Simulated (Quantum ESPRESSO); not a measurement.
# BAs under biaxial strain, [001] free

How do the gap, the valleys and the masses of BAs change in a film strained to its substrate, grown along [001]? The cell was relaxed beforehand at this level; its volume lies 2.0 % over that of the starting entry.

Calculated with Quantum ESPRESSO 7.5; DFT PBE, scalar-relativistic, plane waves, PseudoDojo norm-conserving pseudopotentials, table sr-pbe-0.4.1-standard.

**1. Set-up**

Symmetry: F-43m, No. 216, cubic system. The conventional cell has a = 4.809 Å, b = 4.809 Å, c = 4.809 Å, α = 90.00°, β = 90.00°, γ = 90.00°. Nearest to B lie 4 As at 2.08 Å. Nearest to As lie 4 B at 2.08 Å. Farther neighbours are not listed.

**2. Ground state**

The ground state of the cell from which the strained cells are made.

scf.in

```
&control
   calculation = 'scf'
   prefix = 'x'
   outdir = './tmp'
   pseudo_dir = './pseudo'
   tprnfor = .true.
   tstress = .true.
/
&system
   ibrav = 0
   nat = 2
   ntyp = 2
   ecutwfc = 84.0
   occupations = 'fixed'
   nbnd = 11
/
&electrons
   conv_thr = 1.0d-12
   mixing_beta = 0.7
   electron_maxstep = 100
/
ATOMIC_SPECIES
 B      10.8100  B.upf
 As     74.9216  As.upf
CELL_PARAMETERS angstrom
     0.000000000    2.404386757    2.404386757
     2.404386757    0.000000000    2.404386757
     2.404386757    2.404386757    0.000000000
ATOMIC_POSITIONS crystal
 B      0.000000000   0.000000000   0.000000000
 As     0.750000000   0.750000000   0.750000000
K_POINTS automatic
 8 8 8 0 0 0
```

The run is started by

```bash
OMP_NUM_THREADS=1 mpirun -n 4 pw.x -nk 4 -in scf.in > scf.out
```

Output:

```text
Program PWSCF v.7.5

     This program is part of the open-source Quantum ESPRESSO suite
     for quantum simulation of materials; please cite
         "P. Giannozzi et al., J. Phys.:Condens. Matter 21 395502 (2009);
         "P. Giannozzi et al., J. Phys.:Condens. Matter 29 465901 (2017);
         "P. Giannozzi et al., J. Chem. Phys. 152 154105 (2020);
     in publications or presentations arising from this work. More details at

     Message from routine setup:
[...]
Total force =     0.000000     Total SCF correction =     0.000000

     Computing stress (Cartesian axis) and pressure

          total   stress  (Ry/bohr**3)                   (kbar)     P=        0.20
   0.00000134   0.00000000   0.00000000            0.20        0.00        0.00
   0.00000000   0.00000134  -0.00000000            0.00        0.20       -0.00
  -0.00000000  -0.00000000   0.00000134           -0.00       -0.00        0.20

     Writing all to output data dir ./tmp/x.save/ :
     XML data file, charge density, pseudopotentials, collected wavefunctions

   JOB DONE.
[key lines of the parts left out:]
!    total energy              =    -218.01914721 Ry
convergence has been achieved in  11 iterations
```

Elapsed: 4.2 s, on 4 MPI ranks of INTEL XEON PLATINUM 8581C at 2.30GHz (Emerald Rapids), shared host; peak memory 0.08 GiB.

Numbers from this step:

* free energy: -2966.3016 eV
* energy per atom: -1483.1508 eV
* volume per atom: 13.90 Å³
* pressure: 0.02 GPa
* gap on the ground-state mesh: 1.227 eV

At this level the gap is 1.23 eV on the k-mesh of the self-consistent run, which can miss the band edges.

**3. Cell, strain +0 %**

The unstrained member of the series.

scf.in, as its differences from that of step 2:

```diff
@@ -13,7 +13,8 @@
    ecutwfc = 84.0
-   occupations = 'fixed'
-   nbnd = 11
+   occupations = 'smearing'
+   smearing = 'gaussian'
+   degauss = 0.001
 /
 &electrons
-   conv_thr = 1.0d-12
+   conv_thr = 1.0d-10
    mixing_beta = 0.7
@@ -25,4 +26,4 @@
 CELL_PARAMETERS angstrom
-     0.000000000    2.404386757    2.404386757
-     2.404386757    0.000000000    2.404386757
+     0.000000000    2.404386757    2.404707342
+     2.404386757    0.000000000    2.404707342
      2.404386757    2.404386757    0.000000000
```

Output:

```text
[banner, memory and clock lines left out]
Program PWSCF v.7.5

     Message from routine setup:
     using ibrav=0 with symmetry is DISCOURAGED, use correct ibrav instead

     G-vector sticks info

     bravais-lattice index     =            0
     lattice parameter (alat)  =       6.4261  a.u.
     unit-cell volume          =     187.6279 (a.u.)^3
     number of atoms/cell      =            2
     number of atomic types    =            2
[...]
Total force =     0.000000     Total SCF correction =     0.000000

     Computing stress (Cartesian axis) and pressure

          total   stress  (Ry/bohr**3)                   (kbar)     P=        0.03
   0.00000082  -0.00000000   0.00000000            0.12       -0.00        0.00
   0.00000000   0.00000082   0.00000000            0.00        0.12        0.00
   0.00000000  -0.00000000  -0.00000104            0.00       -0.00       -0.15

     XML data file, charge density, pseudopotentials, collected wavefunctions
[key lines of the parts left out:]
!    total energy              =    -218.01914721 Ry
the Fermi energy is    11.9980 ev
convergence has been achieved in   8 iterations
```

Elapsed: 5.5 s, on 4 MPI ranks; peak memory 0.08 GiB; 21 s of CPU time.

The pressure is 0.00 GPa.

The run ends at a pressure of 0.00 GPa.

**4. Band edges, strain +0 %**

Central differences along 13 directions give the curvature at each extremum. Two step lengths are used, which the caption names.

bands.in

```
&control
  verbosity = 'high'
   calculation = 'bands'
   prefix = 'x'
   outdir = './tmp'
   pseudo_dir = './pseudo'
/
&system
  nbnd = 17
   ibrav = 0
   nat = 2
   ntyp = 2
   ecutwfc = 84.0
   occupations = 'smearing'
   smearing = 'gaussian'
   degauss = 0.001
/
&electrons
  diago_full_acc = .true.
  diago_thr_init = 1.0d-9
   conv_thr = 1.0d-10
   mixing_beta = 0.7
   electron_maxstep = 100
/
ATOMIC_SPECIES
 B      10.8100  B.upf
 As     74.9216  As.upf
CELL_PARAMETERS angstrom
     0.000000000    2.404386757    2.404707342
     2.404386757    0.000000000    2.404707342
     2.404386757    2.404386757    0.000000000
ATOMIC_POSITIONS crystal
 B      0.000000000   0.000000000   0.000000000
 As     0.750000000   0.750000000   0.750000000
K_POINTS crystal
 212
   0.000000000  0.397905641  0.397905641 1
   0.000000000  0.413212443  0.413212443 1
   0.015306801  0.397905641  0.413212443 1
   0.015308842  0.413214484  0.397905641 1
   0.010823543  0.408729184  0.419552728 1
  -0.010823543  0.408729184  0.397905641 1
   0.010824986  0.419554171  0.408729184 1
  -0.010824986  0.397904198  0.408729184 1
      [... 204 more points cut here ...]
```

The run is started by

```bash
OMP_NUM_THREADS=1 mpirun -n 4 pw.x -nk 4 -in bands.in > bands.out
```

Output:

```text
[banner, memory and clock lines left out]
Program PWSCF v.7.5

     Atomic positions and unit cell read from directory:
     ./tmp/x.save/

     Message from routine setup:
     using ibrav=0 with symmetry is DISCOURAGED, use correct ibrav instead

     G-vector sticks info

     bravais-lattice index     =            0
     lattice parameter (alat)  =       6.4261  a.u.
     unit-cell volume          =     187.6279 (a.u.)^3
     number of atoms/cell      =            2
     number of atomic types    =            2
     number of electrons       =        18.00
[...]
k = 0.5844 0.0000 0.0000 (  2446 PWs)   bands (ev):

   -24.8623 -24.8454 -24.8445 -24.8445 -24.8353  -0.8446   3.5444   7.1989
[...]
29.7850

          k = 0.5628 0.0216-0.0000 (  2444 PWs)   bands (ev):

[...]
30.0387

          k = 0.5628-0.0000 0.0216 (  2444 PWs)   bands (ev):

[...]
30.0355

     [... levels at further points cut ...]
          k = 0.0707 0.0207-0.0250 (  2431 PWs)   bands (ev):

   -24.8580 -24.8576 -24.8575 -24.8405 -24.8403  -4.1292  10.4915  10.7670
    10.8850  14.1918  14.5659  14.6057  15.8165  20.8016  23.0643  23.9351
    25.3919

     XML data file, pseudopotentials, collected wavefunctions
```

The job ended after 14 s (4 MPI ranks; peak memory 0.08 GiB; 54 s of CPU time).

Principal masses from central differences at 0.008 and 0.03 1/Å; none where several bands meet, where no mass tensor could be fitted or where the gap at the point is too small for a parabola; 0.04 and 0.08 1/Å away from Γ, extrapolated to zero step, since the plane-wave count jumps with k; further search points (duplicates, points on the flank of a listed extremum, points without a mass tensor) are left out. Band extrema:

| band | point | k1 | k2 | k3 | valleys in the zone | degeneracy | E - E_VBM (eV) | direct gap there (eV) | m1 (m_e) | m2 (m_e) | m3 (m_e) | DOS mass of one valley (m_e) | conductivity mass (m_e) | non-parabolicity (1/eV) |
| --- | --- | --- | --- | --- | --- | --- | --- | --- | --- | --- | --- | --- | --- | --- |
| conduction | (0,0.4,0.4) | 0 | 0.3979 | 0.3979 | 6 | 1 | 1.214 | 4.973 | 0.216 | 0.216 | 1.1 | 0.372 | 0.295 | - |
| valence | Γ | 0 | 0 | 0 | 1 | 3 | 0 | 3.266 | - | - | - | - | - | - |

The gap is 1.214 eV. Spin–orbit coupling, left out, would remix the top valence bands.

**5. Cell, strain -0.5 %**

The strain in the plane is imposed. The free axis is adjusted in a few runs until its stress vanishes, with the ions relaxed where symmetry leaves them free; the last run is shown.

The cell differs from the one that the last finished run ended in (c 3.400 → 3.383 Å, γ 60.0 → 59.8°; other edges change by under 0.2 %).

scf.in, as its differences from that of step 3:

```diff
@@ -26,5 +26,5 @@
 CELL_PARAMETERS angstrom
-     0.000000000    2.404386757    2.404707342
-     2.404386757    0.000000000    2.404707342
-     2.404386757    2.404386757    0.000000000
+     0.000000000    2.392364823    2.410283647
+     2.392364823    0.000000000    2.410283647
+     2.392364823    2.392364823    0.000000000
 ATOMIC_POSITIONS crystal
```

The run is started by

```bash
OMP_NUM_THREADS=1 mpirun -n 4 pw.x -nk 4 -in scf.in > scf.out
```

Output:

```text
[banner, memory and clock lines left out]
Program PWSCF v.7.5

     Message from routine setup:
     using ibrav=0 with symmetry is DISCOURAGED, use correct ibrav instead

     G-vector sticks info

     bravais-lattice index     =            0
     lattice parameter (alat)  =       6.4175  a.u.
     unit-cell volume          =     186.1871 (a.u.)^3
     number of atoms/cell      =            2
     number of atomic types    =            2
[...]
Total force =     0.000000     Total SCF correction =     0.000000

     Computing stress (Cartesian axis) and pressure

          total   stress  (Ry/bohr**3)                   (kbar)     P=       10.32
   0.00010519   0.00000000   0.00000000           15.47        0.00        0.00
   0.00000000   0.00010519   0.00000000            0.00       15.47        0.00
   0.00000000   0.00000000   0.00000002            0.00        0.00        0.00

     XML data file, charge density, pseudopotentials, collected wavefunctions
[key lines of the parts left out:]
!    total energy              =    -218.01904742 Ry
the Fermi energy is    12.2157 ev
convergence has been achieved in   8 iterations
```

The job ended after 5.3 s (4 MPI ranks; peak memory 0.12 GiB).

With a free strain of +0.24 %, built into this cell, the stress on the free axis is gone.

**6. Band edges, strain -0.5 %**

bands.in

```
&control
  verbosity = 'high'
   calculation = 'bands'
   prefix = 'x'
   outdir = './tmp'
   pseudo_dir = './pseudo'
/
&system
  nbnd = 17
   ibrav = 0
   nat = 2
   ntyp = 2
   ecutwfc = 84.0
   occupations = 'smearing'
   smearing = 'gaussian'
   degauss = 0.001
/
&electrons
  diago_full_acc = .true.
  diago_thr_init = 1.0d-9
   conv_thr = 1.0d-10
   mixing_beta = 0.7
   electron_maxstep = 100
/
ATOMIC_SPECIES
 B      10.8100  B.upf
 As     74.9216  As.upf
CELL_PARAMETERS angstrom
     0.000000000    2.392364823    2.410283647
     2.392364823    0.000000000    2.410283647
     2.392364823    2.392364823    0.000000000
ATOMIC_POSITIONS crystal
 B      0.000000000   0.000000000   0.000000000
 As     0.750000000   0.750000000   0.750000000
K_POINTS crystal
 212
   0.000000000  0.398432769  0.398432769 1
   0.000000000  0.413663036  0.413663036 1
   0.015230267  0.398432769  0.413663036 1
   0.015344342  0.413777111  0.398432769 1
   0.010769425  0.409202194  0.419971620 1
  -0.010769425  0.409202194  0.398432769 1
   0.010850088  0.420052283  0.409202194 1
  -0.010850088  0.398352106  0.409202194 1
      [... 204 more points cut here ...]
```

The run is started by

```bash
OMP_NUM_THREADS=1 mpirun -n 4 pw.x -nk 4 -in bands.in > bands.out
```

Output:

```text
[banner, memory and clock lines left out]
Program PWSCF v.7.5

     Atomic positions and unit cell read from directory:
     ./tmp/x.save/

     Message from routine setup:
     using ibrav=0 with symmetry is DISCOURAGED, use correct ibrav instead

     G-vector sticks info

     bravais-lattice index     =            0
     lattice parameter (alat)  =       6.4175  a.u.
     unit-cell volume          =     186.1871 (a.u.)^3
     number of atoms/cell      =            2
     number of atomic types    =            2
     number of electrons       =        18.00
[...]
k = 0.5872-0.0000 0.0000 (  2430 PWs)   bands (ev):

   -24.7511 -24.7338 -24.7329 -24.7328 -24.7231  -0.7405   3.6518   7.2608
[...]
29.8738

          k = 0.5656 0.0216 0.0000 (  2425 PWs)   bands (ev):

[...]
30.1965

          k = 0.5656 0.0000 0.0216 (  2427 PWs)   bands (ev):

[...]
30.1316

     [... levels at further points cut ...]
          k = 0.0347-0.0347-0.0250 (  2428 PWs)   bands (ev):

   -24.7470 -24.7464 -24.7463 -24.7286 -24.7284  -4.1078  10.8024  11.0317
    11.1197  14.4714  14.4744  14.5735  15.8692  20.8307  23.8448  23.8965
    25.4199

     XML data file, pseudopotentials, collected wavefunctions
```

Run time: 14 s. Hardware: 4 MPI ranks; peak memory 0.12 GiB; 55 s of CPU time.

Principal masses from central differences at 0.008 and 0.03 1/Å; none where several bands meet, where no mass tensor could be fitted or where the gap at the point is too small for a parabola; 0.04 and 0.08 1/Å away from Γ, extrapolated to zero step, since the plane-wave count jumps with k; further search points (duplicates, points on the flank of a listed extremum, points without a mass tensor) are left out. Band extrema:

| band | point | k1 | k2 | k3 | valleys in the zone | degeneracy | E - E_VBM (eV) | direct gap there (eV) | m1 (m_e) | m2 (m_e) | m3 (m_e) | DOS mass of one valley (m_e) | conductivity mass (m_e) | non-parabolicity (1/eV) |
| --- | --- | --- | --- | --- | --- | --- | --- | --- | --- | --- | --- | --- | --- | --- |
| conduction | (0,0.4,0.4) | 0 | 0.3984 | 0.3984 | 4 | 1 | 1.151 | 4.981 | 0.215 | 0.217 | 1.09 | 0.371 | 0.295 | - |
| conduction | (-0.4,-0.4,0) | -0.3985 | -0.3985 | 0 | 2 | 1 | 1.248 | 5.019 | 0.215 | 0.215 | 1.1 | 0.371 | 0.294 | - |
| valence | Γ | 0 | 0 | 0 | 1 | 2 | 0 | 3.236 | - | - | - | - | - | - |

The gap is 1.151 eV, -62 meV against the first member of the series.

**7. Cell, strain +0.5 %**

The cell differs from the one that the last finished run ended in (a 3.396 → 3.405 Å, b 3.396 → 3.405 Å, c 3.383 → 3.417 Å, α 60.1 → 59.9°, β 60.1 → 59.9°, γ 59.8 → 60.2°).

scf.in, as its differences from that of step 5:

```diff
@@ -26,5 +26,5 @@
 CELL_PARAMETERS angstrom
-     0.000000000    2.392364823    2.410283647
-     2.392364823    0.000000000    2.410283647
-     2.392364823    2.392364823    0.000000000
+     0.000000000    2.416408691    2.398832097
+     2.416408691    0.000000000    2.398832097
+     2.416408691    2.416408691    0.000000000
 ATOMIC_POSITIONS crystal
```

The run is started by

```bash
OMP_NUM_THREADS=1 mpirun -n 4 pw.x -nk 4 -in scf.in > scf.out
```

Output:

```text
[banner, memory and clock lines left out]
Program PWSCF v.7.5

     Message from routine setup:
     using ibrav=0 with symmetry is DISCOURAGED, use correct ibrav instead

     G-vector sticks info

     bravais-lattice index     =            0
     lattice parameter (alat)  =       6.4344  a.u.
     unit-cell volume          =     189.0459 (a.u.)^3
     number of atoms/cell      =            2
     number of atomic types    =            2
[...]
Total force =     0.000000     Total SCF correction =     0.000000

     Computing stress (Cartesian axis) and pressure

          total   stress  (Ry/bohr**3)                   (kbar)     P=       -9.71
  -0.00009908   0.00000000  -0.00000000          -14.58        0.00       -0.00
   0.00000000  -0.00009908  -0.00000000            0.00      -14.58       -0.00
  -0.00000000  -0.00000000   0.00000016           -0.00       -0.00        0.02

     XML data file, charge density, pseudopotentials, collected wavefunctions
[key lines of the parts left out:]
!    total energy              =    -218.01905540 Ry
the Fermi energy is    11.8576 ev
convergence has been achieved in   8 iterations
```

It took 5.6 s on 4 MPI ranks; peak memory 0.12 GiB.

With a free strain of -0.23 %, built into this cell, the stress on the free axis is gone.

**8. Band edges, strain +0.5 %**

bands.in

```
&control
  verbosity = 'high'
   calculation = 'bands'
   prefix = 'x'
   outdir = './tmp'
   pseudo_dir = './pseudo'
/
&system
  nbnd = 17
   ibrav = 0
   nat = 2
   ntyp = 2
   ecutwfc = 84.0
   occupations = 'smearing'
   smearing = 'gaussian'
   degauss = 0.001
/
&electrons
  diago_full_acc = .true.
  diago_thr_init = 1.0d-9
   conv_thr = 1.0d-10
   mixing_beta = 0.7
   electron_maxstep = 100
/
ATOMIC_SPECIES
 B      10.8100  B.upf
 As     74.9216  As.upf
CELL_PARAMETERS angstrom
     0.000000000    2.416408691    2.398832097
     2.416408691    0.000000000    2.398832097
     2.416408691    2.416408691    0.000000000
ATOMIC_POSITIONS crystal
 B      0.000000000   0.000000000   0.000000000
 As     0.750000000   0.750000000   0.750000000
K_POINTS crystal
 212
   0.000000000  0.397922500  0.397922500 1
   0.000000000  0.413305836  0.413305836 1
   0.015383336  0.397922500  0.413305836 1
   0.015271439  0.413193940  0.397922500 1
   0.010877661  0.408800161  0.419677822 1
  -0.010877661  0.408800161  0.397922500 1
   0.010798538  0.419598699  0.408800161 1
  -0.010798538  0.398001623  0.408800161 1
      [... 204 more points cut here ...]
```

The run is started by

```bash
OMP_NUM_THREADS=1 mpirun -n 4 pw.x -nk 4 -in bands.in > bands.out
```

Output:

```text
[banner, memory and clock lines left out]
Program PWSCF v.7.5

     Atomic positions and unit cell read from directory:
     ./tmp/x.save/

     Message from routine setup:
     using ibrav=0 with symmetry is DISCOURAGED, use correct ibrav instead

     G-vector sticks info

     bravais-lattice index     =            0
     lattice parameter (alat)  =       6.4344  a.u.
     unit-cell volume          =     189.0459 (a.u.)^3
     number of atoms/cell      =            2
     number of atomic types    =            2
     number of electrons       =        18.00
[...]
k = 0.5824 0.0000-0.0000 (  2454 PWs)   bands (ev):

   -24.9703 -24.9537 -24.9529 -24.9528 -24.9442  -0.9389   3.4307   7.1248
[...]
29.5030

          k = 0.5607 0.0217 0.0000 (  2457 PWs)   bands (ev):

[...]
29.7567

          k = 0.5607-0.0000 0.0217 (  2446 PWs)   bands (ev):

[...]
29.8209

     [... levels at further points cut ...]
          k = 0.0245-0.0245-0.0250 (  2438 PWs)   bands (ev):

   -24.9661 -24.9660 -24.9654 -24.9491 -24.9490  -4.2268  10.6824  10.8386
    10.8908  14.1782  14.2282  14.2298  15.3649  20.4607  23.6021  23.7795
    25.1755

     XML data file, pseudopotentials, collected wavefunctions
```

Elapsed: 15 s, on 4 MPI ranks; peak memory 0.12 GiB.

Principal masses from central differences at 0.008 and 0.03 1/Å; none where several bands meet, where no mass tensor could be fitted or where the gap at the point is too small for a parabola; 0.04 and 0.08 1/Å away from Γ, extrapolated to zero step, since the plane-wave count jumps with k; further search points (duplicates, points on the flank of a listed extremum, points without a mass tensor) are left out. Band extrema:

| band | point | k1 | k2 | k3 | valleys in the zone | degeneracy | E - E_VBM (eV) | direct gap there (eV) | m1 (m_e) | m2 (m_e) | m3 (m_e) | DOS mass of one valley (m_e) | conductivity mass (m_e) | non-parabolicity (1/eV) |
| --- | --- | --- | --- | --- | --- | --- | --- | --- | --- | --- | --- | --- | --- | --- |
| conduction | (0,0.4,0.4) | 0 | 0.3979 | 0.3979 | 4 | 1 | 1.207 | 4.954 | 0.216 | 0.217 | 1.1 | 0.372 | 0.296 | - |
| conduction | (-0.4,-0.4,0) | -0.3978 | -0.3978 | 0 | 2 | 1 | 1.114 | 4.932 | 0.217 | 0.217 | 1.09 | 0.372 | 0.296 | - |
| valence | Γ | 0 | 0 | 0 | 1 | 1 | 0 | 3.18 | 0.214 | 0.235 | 0.235 | 0.228 | 0.228 | - |

The gap is 1.114 eV, -100 meV against the first member of the series.

(Part 1 of 3 ends here.)

[Launcher and loader lines and one remark on files are left out of these logs.]

[Logs are printed without paths, hosts, clocks, repeated set-up lines and the standing remarks that a program may print on its own settings, such as how far it seeks lower states.]

[Hosts, paths, dates, database ids (printed as entryN), source tags and the programs' standing remarks are cut or masked in the printed files.]
